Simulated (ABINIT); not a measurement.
**Quasiparticle gap of Li3OBr (Pm-3m) in ABINIT**

How does a plane-wave GW calculation on Li3OBr (Pm-3m) run from the first input to the gap?

Calculated with ABINIT 10.8.3; PBEsol and many-body steps on it, plane waves.

Most raw output is cut from this account.

## 1. The starting structure

Symmetry: Pm-3m, No. 221, cubic system. The conventional cell has a = 3.949 Å, b = 3.949 Å, c = 3.949 Å, α = 90.00°, β = 90.00°, γ = 90.00°. Nearest to Li lie 2 O at 1.97 Å and 8 Li at 2.79 Å and 4 Br at 2.79 Å. Br has 12 Li at 2.79 Å nearest. Nearest to O lie 6 Li at 1.97 Å. Farther neighbours and most contacts between anions are not listed.

The cell and positions are those that the Materials Project relaxed with its own functionals (PBE, PBE+U or r2SCAN), kept fixed.

## 2. Ground state

This step: ABINIT 10.8.3; DFT, PBEsol with spin-orbit coupling, plane waves, norm-conserving pseudopotentials.

The ground-state density comes first.

Input file run.abi:

```
acell 3*1.0 Angstrom
rprim 
  3.948643000000 0.000000000000 0.000000000000
  0.000000000000 3.948643000000 0.000000000000
  0.000000000000 0.000000000000 3.948643000000
ntypat 3
znucl 3 35 8
natom 5
typat 1 1 1 2 3
xred 
  0.500000000000 0.000000000000 0.000000000000
  0.000000000000 0.000000000000 0.500000000000
  0.000000000000 0.500000000000 0.000000000000
  0.500000000000 0.500000000000 0.500000000000
  0.000000000000 0.000000000000 0.000000000000
pp_dirpath "pseudos"
pseudos "Li.upf, Br.upf, O.upf"
ecut 36
nspinor 2
ngkpt 4 4 4
nshiftk 1
shiftk 0 0 0
kptopt 1
chksymbreak 0
nband 34
occopt 1
tolvrs 1e-10
nstep 60
prtwf 0
optforces 0
optstress 0
indata_prefix "in"
outdata_prefix "out"
tmpdata_prefix "tmp"
```

On the command line:

```
$ OMP_NUM_THREADS=1 mpirun -n 4 abinit run.abi > log
```

Elapsed: 38 s, on 4 MPI ranks of AMD EPYC 9R14 (Zen 4), shared host; peak memory 0.42 GiB.

This step gave:

```yaml
total_energy: -1466.6850 eV
gap: 4.290 eV
k_of_the_valence_top: 0.5, 0.5, 0
k_of_the_conduction_bottom: 0.5, 0.5, 0
least_direct_gap: 4.290 eV
```

The gap is direct, at (0.500, 0.500, 0.000).

## 3. Bands along the symmetry lines

The cheap functional maps the bands first; the places of the edges decide which points the dearer methods must see.

Changes to run.abi since step 2:

```diff
@@ -19,14 +19,40 @@
 nspinor 2
-ngkpt 4 4 4
-nshiftk 1
-shiftk 0 0 0
-kptopt 1
-chksymbreak 0
-nband 34
-occopt 1
-tolvrs 1e-10
-nstep 60
+iscf -2
+irdden 1
+kptopt 0
+nkpt 26
+kpt 
+  0.00000000 0.00000000 0.00000000
+  0.00000000 0.12500000 0.00000000
+  0.00000000 0.25000000 0.00000000
+  0.00000000 0.37500000 0.00000000
+  0.00000000 0.50000000 0.00000000
+  0.12500000 0.50000000 0.00000000
+  0.25000000 0.50000000 0.00000000
+  0.37500000 0.50000000 0.00000000
+  0.50000000 0.50000000 0.00000000
+  0.37500000 0.37500000 0.00000000
+  0.25000000 0.25000000 0.00000000
+  0.12500000 0.12500000 0.00000000
+  0.00000000 0.00000000 0.00000000
+  0.12500000 0.12500000 0.12500000
+  0.25000000 0.25000000 0.25000000
+  0.37500000 0.37500000 0.37500000
+  0.50000000 0.50000000 0.50000000
+  0.37500000 0.50000000 0.37500000
+  0.25000000 0.50000000 0.25000000
+  0.12500000 0.50000000 0.12500000
+  0.00000000 0.50000000 0.00000000
+  0.50000000 0.50000000 0.50000000
+  0.50000000 0.50000000 0.37500000
+  0.50000000 0.50000000 0.25000000
+  0.50000000 0.50000000 0.12500000
+  0.50000000 0.50000000 0.00000000
+istwfk *1
+nband 38
+nbdbuf 6
+tolwfr 1e-08
+nstep 40
 prtwf 0
-optforces 0
-optstress 0
+prtvol 0
 indata_prefix "in"
```

Run time: 44 s. Hardware: 4 MPI ranks; peak memory 0.46 GiB.

Numbers from this step:

* gap: 4.290 eV
* k of the valence top: 0.5, 0.5, 0
* k of the conduction bottom: 0.5, 0.5, 0
* least direct gap: 4.290 eV

The gap is 4.290 eV, as in the run before at this level.

Electronic bands along the path, in eV, zero at the top of the highest filled band:

```tsv
point	band 19	band 20	band 21	band 22	band 23	band 24	band 25	band 26
Γ	-0.37	-0.37	-0.37	-0.37	4.45	4.45	6.06	6.06
halfway	-0.77	-0.77	-0.68	-0.68	5.30	5.30	5.82	5.82
X	-1.26	-1.26	-1.13	-1.13	5.60	5.60	6.06	6.06
halfway	-0.64	-0.64	-0.40	-0.40	5.01	5.01	6.80	6.80
M	-0.05	-0.05	0.00	0.00	4.29	4.29	5.91	5.91
halfway	-0.88	-0.88	-0.25	-0.25	5.14	5.14	7.32	7.32
Γ	-0.37	-0.37	-0.37	-0.37	4.45	4.45	6.06	6.06
halfway	-0.67	-0.67	-0.60	-0.60	6.50	6.50	7.20	7.20
R	-0.94	-0.94	-0.94	-0.94	7.99	7.99	7.99	7.99
halfway	-0.51	-0.51	-0.28	-0.28	6.24	6.24	6.38	6.38
X	-1.26	-1.26	-1.13	-1.13	5.60	5.60	6.06	6.06
jump to R	-0.94	-0.94	-0.94	-0.94	7.99	7.99	7.99	7.99
halfway	-0.48	-0.48	-0.46	-0.46	6.56	6.56	6.64	6.64
M	-0.05	-0.05	0.00	0.00	4.29	4.29	5.91	5.91
```

## 4. Empty states on the mesh, 2×2×2 mesh, 90 bands

The sums over transitions need many empty states on a uniform mesh; this step solves for them.

Input file run.abi:

```
acell 3*1.0 Angstrom
rprim 
  3.948643000000 0.000000000000 0.000000000000
  0.000000000000 3.948643000000 0.000000000000
  0.000000000000 0.000000000000 3.948643000000
ntypat 3
znucl 3 35 8
natom 5
typat 1 1 1 2 3
xred 
  0.500000000000 0.000000000000 0.000000000000
  0.000000000000 0.000000000000 0.500000000000
  0.000000000000 0.500000000000 0.000000000000
  0.500000000000 0.500000000000 0.500000000000
  0.000000000000 0.000000000000 0.000000000000
pp_dirpath "pseudos"
pseudos "Li.upf, Br.upf, O.upf"
ecut 36
nspinor 2
ngkpt 2 2 2
nshiftk 1
shiftk 0 0 0
kptopt 1
chksymbreak 0
iscf -2
irdden 1
istwfk *1
nband 90
nbdbuf 8
tolwfr 1e-09
nstep 60
prtvol 0
indata_prefix "in"
outdata_prefix "out"
tmpdata_prefix "tmp"
```

Wall time 42 s (4 MPI ranks); peak memory 0.4 GiB; 2.8 min of CPU time.

Numbers from this step:

- gap: 4.290 eV
- k of the valence top: 0.5, 0.5, 0
- k of the conduction bottom: 0.5, 0.5, 0
- least direct gap: 4.290 eV
- k points computed: 4
- lowest point of the top converged band, above the valence top: 30.48 eV

On this mesh the gap is 4.290 eV.

## 5. Screening, 2×2×2 mesh, 82 bands, screening to 98 eV

The RPA dielectric matrix is built and inverted for each q.

This step: RPA screening on PBEsol with spin-orbit coupling, plane waves, norm-conserving pseudopotentials.

Changes to run.abi since step 4:

```diff
@@ -24,10 +24,11 @@
 chksymbreak 0
-iscf -2
-irdden 1
 istwfk *1
-nband 90
-nbdbuf 8
-tolwfr 1e-09
-nstep 60
-prtvol 0
+occopt 1
+irdwfk 1
+optdriver 3
+nband 82
+ecuteps 3.6
+inclvkb 0
+awtr 1
+symchi 1
 indata_prefix "in"
```

The job ended after 6.5 s (4 MPI ranks; peak memory 0.78 GiB).

Numbers from this step:

```yaml
eps_infinity_with_local_fields_on_this_mesh_along_the_program_s_q_direction: 4.698
the_same_without_local_fields: 5.242
plasma_frequency: 22.20 eV
plane_waves_in_the_screening_matrix: 147
```

Local fields lower ε∞ by 10 %. On a Γ-centred mesh this coarse the value itself is usually too large, while a short band sum pulls it down.

## 6. Self-energy, 2×2×2 mesh, 82 bands, screening to 98 eV

The self-energy is evaluated for the states that the input lists, and the levels follow from it, in one-shot runs by the linearised quasiparticle equation.

This step: G0W0 on PBEsol with spin-orbit coupling, plane waves, norm-conserving pseudopotentials.

Changes to run.abi since step 5:

```diff
@@ -27,8 +27,17 @@
 irdwfk 1
-optdriver 3
+optdriver 4
 nband 82
+gwcalctyp 0
+ecutsigx 36
+symsigma 0
+nkptgw 2
+kptgw 
+  0.5000000000 0.5000000000 0.0000000000
+  0.0000000000 0.0000000000 0.0000000000
+bdgw 
+  19 26
+  19 28
 ecuteps 3.6
-inclvkb 0
-awtr 1
-symchi 1
+irdscr 1
+ppmodel 1
 indata_prefix "in"
```

It took 11 s on 4 MPI ranks; peak memory 0.98 GiB; 45 s of CPU time.

This step gave:

- G0W0 gap on the points computed: 5.827 eV
- starting gap on the mesh: 4.290 eV
- k of the valence top: 0.5, 0.5, 0
- k of the conduction bottom: 0.5, 0.5, 0
- Z at the valence top: 0.773
- Z at the conduction bottom: 0.839
- least direct G0W0 gap on the computed points: 5.827 eV

The gap on the mesh goes from 4.29 eV to 5.83 eV, a correction of +1.54 eV.

Limits: finite bands, cutoff and mesh; screening head approximate; coarse k mesh. v1 is the top filled band, c1 the lowest empty one. The levels before and after the correction (eV, zero at the valence-band top of each column):

```tsv
	conduction bottom	valence top
Kohn-Sham	4.29	0.00
G0W0	5.83	0.00
```

```tsv
	level	energy (eV)
Kohn-Sham	(0.5 0.5 0) v4-v3	-0.046
Kohn-Sham	(0.5 0.5 0) v2-v1	0.000
Kohn-Sham	(0.5 0.5 0) c1-c2	4.290
Kohn-Sham	(0.5 0.5 0) c3-c4	5.908
G0W0	(0.5 0.5 0) v4-v3	-0.053
G0W0	(0.5 0.5 0) v2-v1	-0.001
G0W0	(0.5 0.5 0) c1-c2	5.827
G0W0	(0.5 0.5 0) c3-c4	7.556
```

## 7. Where the time went

Times are wall times on 4 MPI ranks of AMD EPYC 9R14 (Zen 4), shared host, good to a factor of about two.

```tsv
step	time	share	memory (GiB)
ground state	38 s	27 %	0.42
bands along the symmetry lines	44 s	31 %	0.46
empty states on the mesh	42 s	30 %	0.4
screening	6.5 s	5 %	0.78
self-energy	11 s	8 %	0.98
```

## 8. Summary of results

```
PBEsol gap           : 4.29 eV, direct
G0W0 gap on the mesh : 5.83 eV
GW settings          : 2×2×2 mesh, 82 bands, screening to 98 eV, Godby-Needs plasmon pole
known limits         : not at the basis limit; screening head approximate; coarse k mesh
```

In words: G0W0 moves the gap on the mesh from 4.29 eV to 5.83 eV (+1.54 eV), with Z of 0.77 and 0.84 at the edges. Local fields lower the RPA ε∞ on this mesh from 5.24 to 4.70; a Γ-centred mesh this coarse tends to raise both, most where the direct gap is narrow, while a short band sum lowers them. Only 2 of the mesh's irreducible points were corrected, so a valley elsewhere could overtake. Bands and cutoff are finite, so the gap is not at the basis limit. The miss can reach some tenths of an eV and take either sign; the mesh is an error of its own. In the G0W0 run levels were corrected at 2 k points alone, so a gap called «on the mesh» is the least over those, and an edge elsewhere would be missed. The 2×2×2 mesh is coarse for this cell, which bears on the long-range parts of exchange and screening. The long-wavelength limit of the screening leaves out the non-local commutator, which shifts ε∞.

[Paths, hosts, dates, memory and timing lines, banners, echoed tables and standing remarks are left out of the program output.]

[Logs are printed without paths, hosts, clocks, repeated set-up lines and the standing remarks that a program may print on its own settings, such as how far it seeks lower states.]

[Runs of the session that timed out or met a known fault of the program may be left out.]

[Hosts, paths, dates, database ids (printed as entryN), source tags and the programs' standing remarks are cut or masked in the printed files.]

[G0W0 gaps are taken among the corrected bands and points alone; a level outside them can change the order at an edge.]

[Where the unnamed code stands beside ABINIT at settings called matched, ABINIT's density can come from a denser mesh and the files from another edition; pairs whose starting gaps differed by over 0.03 eV were left out, so agreement reads better than it is.]
